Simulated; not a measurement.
# One crystal, many levels of theory: Sr2TaGaO6 (I4/m)

What gap does each level of theory give for Sr2TaGaO6 (I4/m), and in what time?

Main program and level: unnamed code; density functionals, hybrids and G0W0, plane waves, PAW.

**1. Starting point**

Symmetry: I4/m, No. 87, tetragonal system. The conventional cell has a = 5.575 Å, b = 5.575 Å, c = 7.895 Å, α = 90.00°, β = 90.00°, γ = 90.00°. Sr has 12 O at 2.70 to 2.89 Å nearest. Nearest to Ta lie 6 O at 1.97 to 1.98 Å. Nearest to Ga lie 6 O at 1.97 to 1.98 Å. Nearest to O lie 1 Ga at 1.97 Å and 1 Ta at 1.97 Å and 4 Sr at 2.79 Å. Nearest to O lie 1 Ga at 1.98 Å and 1 Ta at 1.98 Å and 4 Sr at 2.70 to 2.89 Å. Farther neighbours and most contacts between anions are not listed.

The cell and positions come from the Crystallography Open Database and are kept as given unless a step says otherwise. Spin-orbit coupling is left out unless a step names it.

The logs state that the PAW files were generated under PBE.

**2. LDA on the 6×6×6 mesh**

Levels along a band path and on the mesh show where this functional puts the band edges.

This step: DFT, LDA, plane waves, PAW; PAW set soft_1.

File input.yaml:

```yaml
crystal:
  lattice:
    - [-2.787695, 2.787695, 3.94745]
    - [2.787695, -2.787695, 3.94745]
    - [2.787695, 2.787695, -3.94745]
  atoms:
    - { symbol: Sr, position: [0.75, 0.25, 0.5] }
    - { symbol: Sr, position: [0.25, 0.75, 0.5] }
    - { symbol: Ta, position: [0.5, 0.5, 0.0] }
    - { symbol: Ga, position: [0.0, 0.0, 0.0] }
    - { symbol: O, position: [0.2499, 0.2499, 0.0] }
    - { symbol: O, position: [0.7501, 0.7501, 0.0] }
    - { symbol: O, position: [0.2327, 0.2671, 0.4998] }
    - { symbol: O, position: [0.2671, 0.7673, 0.0344] }
    - { symbol: O, position: [0.7673, 0.7329, 0.5002] }
    - { symbol: O, position: [0.7329, 0.2327, 0.9656] }
kpoints:
  mp_grid: { grid: [6, 6, 6] }
  band_path:
    path:
      - [[0.0, 0.0, 0.0], [0.0, 0.0, 0.5], [0.25, 0.25, 0.25], [0.0, 0.5, 0.0], [0.0, 0.0, 0.0], [0.5, 0.5, -0.5], [0.37468013, 0.62531987, -0.37468013]]
      - [[-0.37468013, 0.37468013, 0.37468013], [0.0, 0.0, 0.0]]
      - [[0.0, 0.0, 0.5], [-0.24936026, 0.24936026, 0.5]]
      - [[0.5, 0.5, -0.24936026], [0.5, 0.5, -0.5]]
    npoints: 10
hamiltonian:
  xc: lda
  pseudopotentials: { kind: paw, paw: { folder: soft_1 }, xc_functional: pbe }
scf:
  occupations: { method: fermi_dirac, width: 0.02 }
  n_extra_bands: 7
output:
  eigenvalues: true
  forces: true
  stress: true
  write_density: true
  write_potential: true
  elf: true
  volumetric_format: npy
```

The run is started by

```sh
$ dft run input.yaml --threads 4 --pin off --max-ram 138240MiB --backend cuda --events-out ev --progress --plain --runs-dir out --devices 1 --max-vram 26GiB
```

Numbers of over 12 decimals in the logs are rounded to 6 here.

The log of the run:

```text
scf.n_extra_bands = 7 over 41 filled bands (N_el = 82.0): the run solves 48 bands
GPUs: using 1 of 1 available (devices: 1).
Engine: dft, x86_64-unknown-linux-gnu
Pseudopotentials: kind: paw
Pseudopotential: Sr, paw, valence charge 10, recommended cutoff 420 eV (normal), soft_1/Sr.paw
Pseudopotential: Ta, paw, valence charge 13, recommended cutoff 420 eV (normal), soft_1/Ta.paw
Pseudopotential: Ga, paw, valence charge 13, recommended cutoff 420 eV (normal), soft_1/Ga.paw
Pseudopotential: O, paw, valence charge 6, recommended cutoff 420 eV (normal), soft_1/O.paw
Functional definition: SPW92
  exchange = slater_x
  correlation = pw_c
device memory: the entry about to start is reckoned to put 4.6 GiB on a device that reports 67.2 GiB free (of which the cap on the GPU budget leaves the run 26.0 GiB)
GPU FFT provider: cuFFT
GPU libraries: cuBLAS 13.8.2, cuFFT 12.4.0, cuSOLVER 12.3.4
Crystal: 10 atoms, lattice volume = 122.706 Å³
Basis set: ecut = 420 eV, 2421 PW (Γ)
Bands: 48, of which v1, the nominal top of the filled ones, is band 41 counted from 1 (40 counted from 0)
Symmetry: 8 space group operations
Space group: I4/m (ITA 87), of the structure as read, at distance tolerance 5.0e-5 Å
k-points: 36 of 216
Non-local potential: Sr, projectors of the file, l = 0: 3, l = 1: 2, l = 2: 2
Non-local potential: Ta, projectors of the file, l = 0: 3, l = 1: 2, l = 2: 2, l = 3: 1
Non-local potential: Ga, projectors of the file, l = 0: 2, l = 1: 2, l = 2: 3, l = 3: 1
Non-local potential: O, projectors of the file, l = 0: 2, l = 1: 2, l = 2: 1
PAW form: soft (Blöchl's): semilocal exchange-correlation on the pseudo side does not see the compensation charge
PAW frozen core: Sr, regenerated for the run's functional, and the local potential with it (the file was generated under x = pbe(κ = 0.804, μ = 0.219515), c = pbe(β = 0.066725))
PAW frozen core: Ta, regenerated for the run's functional, and the local potential with it (the file was generated under x = pbe(κ = 0.804, μ = 0.219515), c = pbe(β = 0.066725))
PAW frozen core: Ga, regenerated for the run's functional, and the local potential with it (the file was generated under x = pbe(κ = 0.804, μ = 0.219515), c = pbe(β = 0.066725))
PAW frozen core: O, regenerated for the run's functional, and the local potential with it (the file was generated under x = pbe(κ = 0.804, μ = 0.219515), c = pbe(β = 0.066725))
PAW one-centre angular grid: Sr, 110 points (default); XC on 64 Gauss nodes
PAW one-centre angular grid: Ta, 590 points (default); XC on 64 Gauss nodes
PAW one-centre angular grid: Ga, 590 points (default); XC on 64 Gauss nodes
PAW one-centre angular grid: O, 110 points (default); XC on 64 Gauss nodes
Initial density: superposition of atomic densities (chi_scale 0.1, normalization cell, long waves kept (reshape's long-wave potential 0.00 eV rms))
Initial wavefunctions: pseudopotential atomic-orbital guess
GPU buffer pool allocated for 64000 grid points (all kernels)
GPU transforms: local potential and band sums: pruned to the plane-wave sphere, on 40×40×40
Functional: x = slater, c = lda
SCF iter   1: F=—  HF=-23625.829036 eV  |F-HF|=—  |Δ(HF+E_count)|=         —  Δρ=6.85e-2  dr2=4.09e0  ethr=3.10e-3  ⟨swp⟩=13.7  Hψ=9666  notcnv=0
preconditioner: auto → Resta (q_TF=auto, 2.551 Å⁻¹)  ε∞=4.9  [insulator: Δε(μ)=3.880 eV  Ē_g=14.276 eV  σ=0.020 eV  W_gap=1.00  n_scr=26 (ndim 8)  ℏωp=28.0 eV  f_vac=0.000  D(μ)=0.00/eV (n_scr^D=0)  ε∞_Penn≈4.9]
SCF iter   2: F=—  HF=-23624.921061 eV  |F-HF|=—  |Δ(HF+E_count)|=   9.08e-1  Δρ=3.32e-2  dr2=1.22e0  ethr=3.10e-3  ⟨swp⟩=3.1  Hψ=3345  notcnv=0  defer=66
SCF iter   3: F=—  HF=-23624.605795 eV  |F-HF|=—  |Δ(HF+E_count)|=   3.15e-1  Δρ=1.77e-2  dr2=2.96e-1  ethr=1.49e-3  ⟨swp⟩=3.5  Hψ=3653  notcnv=0  defer=66
SCF iter   4: F=—  HF=-23624.519789 eV  |F-HF|=—  |Δ(HF+E_count)|=   8.60e-2  Δρ=4.15e-3  dr2=1.37e-2  ethr=3.62e-4  ⟨swp⟩=3.3  Hψ=3094  notcnv=0  defer=81
SCF iter   5: F=—  HF=-23624.519000 eV  |F-HF|=—  |Δ(HF+E_count)|=   7.90e-4  Δρ=5.34e-4  dr2=3.29e-4  ethr=1.67e-5  ⟨swp⟩=2.8  Hψ=3190  notcnv=0  defer=82
SCF iter   6: F=—  HF=-23624.518970 eV  |F-HF|=—  |Δ(HF+E_count)|=   2.93e-5  Δρ=3.78e-4  dr2=1.44e-4  ethr=4.01e-7  ⟨swp⟩=2.1  Hψ=2923  notcnv=0  defer=80
SCF iter   7: F=—  HF=-23624.518901 eV  |F-HF|=—  |Δ(HF+E_count)|=   6.87e-5  Δρ=9.06e-5  dr2=5.54e-6  ethr=1.75e-7  ⟨swp⟩=2.0  Hψ=2817  notcnv=0  defer=80
SCF iter   8: F=—  HF=-23624.518854 eV  |F-HF|=—  |Δ(HF+E_count)|=   4.72e-5  Δρ=5.63e-5  dr2=2.80e-6  ethr=6.76e-9  ⟨swp⟩=2.0  Hψ=2932  notcnv=0  defer=80
SCF iter   9: F=—  HF=-23624.518854 eV  |F-HF|=—  |Δ(HF+E_count)|=   5.54e-7  Δρ=1.19e-5  dr2=1.26e-7  ethr=3.41e-9  ⟨swp⟩=2.0  Hψ=2836  notcnv=0  defer=80
SCF iter  10: F=-23624.518854 eV  HF=-23624.518854 eV  |F-HF|=5.49e-10  |Δ(HF+E_count)|=   1.83e-8  Δρ=2.54e-6  dr2=5.07e-9  ethr=1.22e-10  ⟨swp⟩=21.8  Hψ=15190  notcnv=0
SCF 1 converged in 10 iterations: F = -23624.518854 eV  dr2 = 5.07e-9
  Residual-converged pass: ⟨swp⟩=1.0  Hψ=1872  notcnv=0  max |occ|·‖R‖ = 7.1e-9 eV (tolerance 1.0e-8 eV)  dr2=5.07e-9  dr2_onsite=2.54e-10  max |Δocc| = 0.0e0
[...]
device memory: the entry about to start is reckoned to put 6.6 GiB on a device that reports 67.1 GiB free (of which the cap on the GPU budget leaves the run 26.0 GiB)
NSCF: frozen V_eff on 94 k-points, pencils in batches of 32, up to order 212
SCF converged after 10 iterations
Free energy (F): -23624.518854 eV
Harris-Foulkes:  -23624.518854 eV  (|F-HF|=5.49e-10)
Internal energy: -23624.518854 eV  (E = F + TS)
E sigma→0 (E₀):  -23624.518854 eV
Fermi energy:    11.623847 eV
--- Per-component energies (eV) ---
  E_band       = -262.026126
  E_kinetic    = 1977.260330
  E_local      = -5136.794810  (includes V_loc(G=0)·N_el)
  E_nonlocal   = 712.267908
  E_hartree    = 2112.897633
  E_xc         = -1152.200940
  E_vxc        = -1146.611594  (∫ρ·V_xc dr)
  E_paw        = -16080.889467  (= ΣΔE_a)
  E_vpaw       = -893.944798  (= ΣTr[D̂ρ^β])
  E_aug_tail   = 0.004737  (compensation charges beyond the density's cutoff)
  E_ewald      = -6060.221522
  E_core_change = 3.157277  (= ΣΔE_core)
  E_smearing   = -0.000000  (= −TS)
  E_closure    = 0.000000  (closes the sum)
  Σ components = -23624.518854   (vs F -23624.518854, Δ=0.00e0)
--- Forces (eV/Å), atoms counted from 1 ---
  atom   1  Sr     0.00000000     0.00000000     0.00000000
  atom   2  Sr     0.00000000     0.00000000     0.00000000
  atom   3  Ta    -0.00000000     0.00000000     0.00000000
  atom   4  Ga    -0.00000000     0.00000000     0.00000000
  atom   5  O      0.00000000     0.00000000     0.06478449
  atom   6  O      0.00000000    -0.00000000    -0.06478449
  atom   7  O      0.10414170     0.01175044     0.00000000
  atom   8  O     -0.01175044     0.10414170     0.00000000
  atom   9  O     -0.10414170    -0.01175044     0.00000000
  atom  10  O      0.01175044    -0.10414170     0.00000000
  max |Σ_I F_I| component: 1.56e-17 eV/Å
--- Stress (GPa, compression-positive) ---
       -6.490874      -0.000000       0.000000
        0.000000      -6.490874       0.000000
        0.000000       0.000000      -6.248012
  P = ⅓ Tr σ = -6.4099 GPa (-64.099 kbar)
--- Band table (eV; the first three rows and the last of 36) ---
  k-point 0: bands = [... 37 lower, 9.0515, 9.5460, 9.6292, 9.6292, 13.6090, 13.6090, 13.6382, 14.7097, ... 3 higher]
  k-point 1: bands = [... 37 lower, 8.8965, 9.3184, 9.3423, 9.6160, 13.6468, 13.9211, 13.9329, 15.2750, ... 3 higher]
  k-point 2: bands = [... 37 lower, 8.5544, 8.8457, 8.8603, 9.5824, 13.7375, 14.4315, 14.5222, 15.3718, ... 3 higher]
  k-point 35: bands = [... 37 lower, 8.1109, 8.7035, 8.7035, 9.5376, 13.8040, 14.7843, 14.8303, 14.8303, ... 3 higher]
```

Wall time 11 s (1 × NVIDIA H100 80GB HBM3 (shared by 3 runs) with 4 threads of AMD EPYC 7R13 (Zen 3), shared host); peak memory 1 GiB.

Numbers from this step:

* pressure: -6.410 GPa
* filled bands: 41
* gap: 3.980 eV
* valence top at: Γ
* conduction bottom at: Γ
* least direct gap: 3.980 eV

Over mesh and path the gap is 3.980 eV, direct, at k = Γ. The pressure in this cell is -6 GPa; the cell is kept.

**3. LDA+SOC on the 6×6×6 mesh**

This run has two-component orbitals with spin-orbit coupling.

This step: DFT, LDA with spin-orbit coupling, plane waves, PAW; PAW set soft_1.

input.yaml, the sections that differ from step 2:

```yaml
kpoints:
  mp_grid: { grid: [6, 6, 6] }
  band_path:
    path:
      - [0.0, 0.0, 0.0]
      - [0.0, 0.0, 0.5]
      - [0.25, 0.25, 0.25]
      - [0.0, 0.5, 0.0]
      - [0.5, 0.5, -0.5]
      - [0.37468013, 0.62531987, -0.37468013]
      - [-0.37468013, 0.37468013, 0.37468013]
      - [-0.24936026, 0.24936026, 0.5]
    npoints: 1
hamiltonian:
  xc: lda
  pseudopotentials: { kind: paw_fr, paw: { folder: soft_1 }, xc_functional: pbe }
scf:
  occupations: { method: fixed }
  n_extra_bands: 14
magnetization:
  noncollinear: true
  spin_orbit: true
# crystal, output: as in step 2
```

The log of the run:

```text
[...]
GPUs: using 1 of 1 available (devices: 1).
[...]
non-collinear run that drives no moment, with spin-orbit: no starting moment large enough to seed its density (crystal.atoms[].spin), no starting occupations that ask for one, no magnetisation constraint and no magnetic field, so the semilocal B_xc is pinned to zero
[...]
GPU FFT provider: cuFFT
GPU libraries: cuBLAS 13.8.2, cuFFT 12.4.0, cuSOLVER 12.3.4
Crystal: 10 atoms, lattice volume = 122.706 Å³
Basis set: ecut = 420 eV, 2421 PW (Γ)
Bands: 96, of which v1, the nominal top of the filled ones, is band 82 counted from 1 (81 counted from 0)
Symmetry: 8 space group operations + 8 with time reversal
[...]
k-points: 36 of 216
Projection manifold: j_resolved (fully-relativistic pseudo-atomic orbitals)
[...]
atom   6  O      0.00000000     0.00000000    -0.08206255
  atom   7  O      0.11536780     0.02450318     0.00000000
  atom   8  O     -0.02450318     0.11536780     0.00000000
  atom   9  O     -0.11536780    -0.02450318     0.00000000
  atom  10  O      0.02450318    -0.11536780    -0.00000000
  max |Σ_I F_I| component: 1.67e-17 eV/Å
--- Stress (GPa, compression-positive) ---
       -6.585839      -0.000000       0.000000
        0.000000      -6.585839       0.000000
        0.000000       0.000000      -6.343792
  P = ⅓ Tr σ = -6.5052 GPa (-65.052 kbar)
--- Band table (eV; the first three rows and the last of 36) ---
  k-point 0: bands = [... 78 lower, 9.6184, 9.6184, 9.6301, 9.6301, 13.5066, 13.5066, 13.5248, 13.5248, ... 10 higher]
  k-point 1: bands = [... 78 lower, 9.3435, 9.3435, 9.6107, 9.6107, 13.5964, 13.5964, 13.8165, 13.8165, ... 10 higher]
  k-point 2: bands = [... 78 lower, 8.8857, 8.8857, 9.5770, 9.5770, 13.7114, 13.7114, 14.3264, 14.3264, ... 10 higher]
  k-point 35: bands = [... 78 lower, 8.7375, 8.7375, 9.5322, 9.5322, 13.7835, 13.7835, 14.5387, 14.5387, ... 10 higher]
[key lines of the parts left out:]
SCF converged after 10 iterations
Magnetization: |M| = 0.0000 μB,  M = (+0.0000, +0.0000, +0.0000) μB
Free energy (F): -23647.438842 eV
Fermi energy:    9.630067 eV
```

The job ended after 8.8 s (1 × NVIDIA H100 80GB HBM3 (shared by 3 runs) with 4 threads; peak memory 1.4 GiB; 21 s of CPU time).

This step gave:

| Item | Value |
| --- | --- |
| pressure | -6.505 GPa |
| gap | 3.876 eV |
| valence top at | Γ |
| conduction bottom at | Γ |
| least direct gap | 3.876 eV |

Over mesh and listed points the gap is 3.876 eV, direct, at k = Γ. The pressure in this cell is -7 GPa; the cell is kept. LDA+SOC against LDA: 3.876 − 3.980 = −0.104 eV, with the same mesh, set of files (read in its fully relativistic form for the spin-orbit run) and cutoff, and both edges at the same k points. The spin-orbit run sees mesh and listed points alone, so its gap is an upper bound: the coupling can move an edge off these points, and the change over the zone, its sign included where it is small, is not known.

**4. HSE06 on the 4×4×4 mesh**

HSE06 mixes in a quarter of exact exchange at short range.

This step: DFT, HSE06, plane waves, PAW; PAW set soft_1.

Edit input.yaml of step 3 so:

```diff
@@ -17,3 +17,3 @@
 kpoints:
-  mp_grid: { grid: [6, 6, 6] }
+  mp_grid: { grid: [4, 4, 4] }
   band_path:
@@ -30,17 +30,8 @@
 hamiltonian:
-  xc: lda
-  pseudopotentials: { kind: paw_fr, paw: { folder: soft_1 }, xc_functional: pbe }
+  xc: hse06
+  pseudopotentials: { kind: paw, paw: { folder: soft_1 } }
 scf:
   occupations: { method: fixed }
-  n_extra_bands: 14
-magnetization:
-  noncollinear: true
-  spin_orbit: true
+  n_extra_bands: 7
 output:
   eigenvalues: true
-  forces: true
-  stress: true
-  write_density: true
-  write_potential: true
-  elf: true
-  volumetric_format: npy
```

The log of the run:

```text
[...]
GPUs: using 1 of 1 available (devices: 1).
[...]
davidson cushion auto → on  (no smearing: the cushion is to keep the highest requested band from converging to the state above it; pin scf.eigensolver.cushion to override)
[...]
GPU FFT provider: cuFFT
GPU libraries: cuBLAS 13.8.2, cuFFT 12.4.0, cuSOLVER 12.3.4
Crystal: 10 atoms, lattice volume = 122.706 Å³
Basis set: ecut = 420 eV, 2421 PW (Γ)
[...]
Fermi energy:    8.908865 eV
[...]
--- Band table (eV; the first three rows and the last of 14) ---
  k-point 0: bands = [... 37 lower, 8.3235, 8.8279, 8.9089, 8.9089, 14.5539, 14.5539, 14.5852, 15.8697, ... 3 higher]
  k-point 1: bands = [... 37 lower, 7.9961, 8.3330, 8.3455, 8.8800, 14.6508, 15.1737, 15.1902, 16.7745, ... 3 higher]
  k-point 2: bands = [... 37 lower, 7.3738, 7.9192, 7.9243, 8.8461, 14.7659, 15.4943, 15.8315, 16.2750, ... 3 higher]
  k-point 13: bands = [... 37 lower, 7.2880, 7.9585, 7.9585, 8.8188, 14.7804, 15.8407, 15.8407, 15.9664, ... 3 higher]
[key lines of the parts left out:]
Free energy (F): -24227.406684 eV
```

Wall time 23 s (1 × NVIDIA H100 80GB HBM3 (shared by 3 runs) with 4 threads); peak memory 1.4 GiB.

Numbers from this step:

```
gap                     : 5.645 eV
valence top at          : Γ
conduction bottom at    : Γ
least direct gap        : 5.645 eV
exact-exchange fraction : 0.25
```

Over mesh and listed points the gap is 5.645 eV, direct, at k = Γ. HSE06 against LDA: 5.645 − 3.980 = +1.665 eV. The runs also differ in mesh (6×6×6 and 4×4×4), so how much of this comes from the functional alone is not known.

**5. HSE06+SOC on the 4×4×4 mesh**

This step: DFT, HSE06 with spin-orbit coupling, plane waves, PAW; PAW set soft_1.

Edit input.yaml of step 4 so:

```diff
@@ -31,7 +31,14 @@
   xc: hse06
-  pseudopotentials: { kind: paw, paw: { folder: soft_1 } }
+  pseudopotentials: { kind: paw_fr, paw: { folder: soft_1 } }
 scf:
   occupations: { method: fixed }
-  n_extra_bands: 7
+  n_extra_bands: 14
+magnetization:
+  noncollinear: true
+  spin_orbit: true
 output:
   eigenvalues: true
+  write_density: true
+  write_potential: true
+  elf: true
+  volumetric_format: npy
```

The log of the run:

```text
[...]
GPUs: using 1 of 1 available (devices: 1).
[...]
GPU FFT provider: cuFFT
GPU libraries: cuBLAS 13.8.2, cuFFT 12.4.0, cuSOLVER 12.3.4
Crystal: 10 atoms, lattice volume = 122.706 Å³
Basis set: ecut = 420 eV, 2421 PW (Γ)
Bands: 96, of which v1, the nominal top of the filled ones, is band 82 counted from 1 (81 counted from 0)
Symmetry: 8 space group operations + 8 with time reversal
[...]
--- Band table (eV; the first three rows and the last of 14) ---
  k-point 0: bands = [... 78 lower, 8.8994, 8.8994, 8.9089, 8.9089, 14.4559, 14.4559, 14.4754, 14.4754, ... 10 higher]
  k-point 1: bands = [... 78 lower, 8.3640, 8.3640, 8.8750, 8.8750, 14.6222, 14.6222, 15.0647, 15.0647, ... 10 higher]
  k-point 2: bands = [... 78 lower, 7.9715, 7.9715, 8.8411, 8.8411, 14.7496, 14.7496, 15.4184, 15.4184, ... 10 higher]
  k-point 13: bands = [... 78 lower, 8.0058, 8.0058, 8.8139, 8.8139, 14.7658, 14.7658, 15.5970, 15.5970, ... 10 higher]
[key lines of the parts left out:]
Magnetization: |M| = 0.0000 μB,  M = (+0.0000, +0.0000, +0.0000) μB
Free energy (F): -24230.063750 eV
Fermi energy:    8.908923 eV
```

The job ended after 79 s (1 × NVIDIA H100 80GB HBM3 (shared by 3 runs) with 4 threads; peak memory 2.8 GiB; 3.8 min of CPU time).

This step gave:

```
gap                     : 5.547 eV
valence top at          : Γ
conduction bottom at    : Γ
least direct gap        : 5.547 eV
exact-exchange fraction : 0.25
```

Over mesh and listed points the gap is 5.547 eV, direct, at k = Γ. HSE06+SOC against HSE06: 5.547 − 5.645 = −0.098 eV, with the same mesh, set of files (read in its fully relativistic form for the spin-orbit run) and cutoff, and both edges at the same k points. The spin-orbit run sees mesh and listed points alone, so its gap is an upper bound: the coupling can move an edge off these points, and the change over the zone, its sign included where it is small, is not known.

(Part 1 of 2 ends here.)

[Paths, hosts, dates, memory and timing lines, banners, echoed tables and standing remarks are left out of the program output.]

[Logs are printed without paths, hosts, clocks, repeated set-up lines and the standing remarks that a program may print on its own settings, such as how far it seeks lower states.]

[Runs of the session that timed out or met a known fault of the program may be left out.]

[Cells called generated may have been cut or substituted from an entry of the Crystallography Open Database or the Materials Project.]

[Hosts, paths, dates, database ids (printed as entryN), source tags and the programs' standing remarks are cut or masked in the printed files.]

[Where an RPA ε∞ is given, it is that of the G0W0 mesh and is not shown converged in it. Names of k-points follow the symmetry that the program found, which can be lower than the space group named. Band edges on a path are those of the sampled points; other points can move an edge, and change direct to indirect where valleys lie close.]

[Hybrid gaps are those of their k-mesh and are not shown converged in it.]
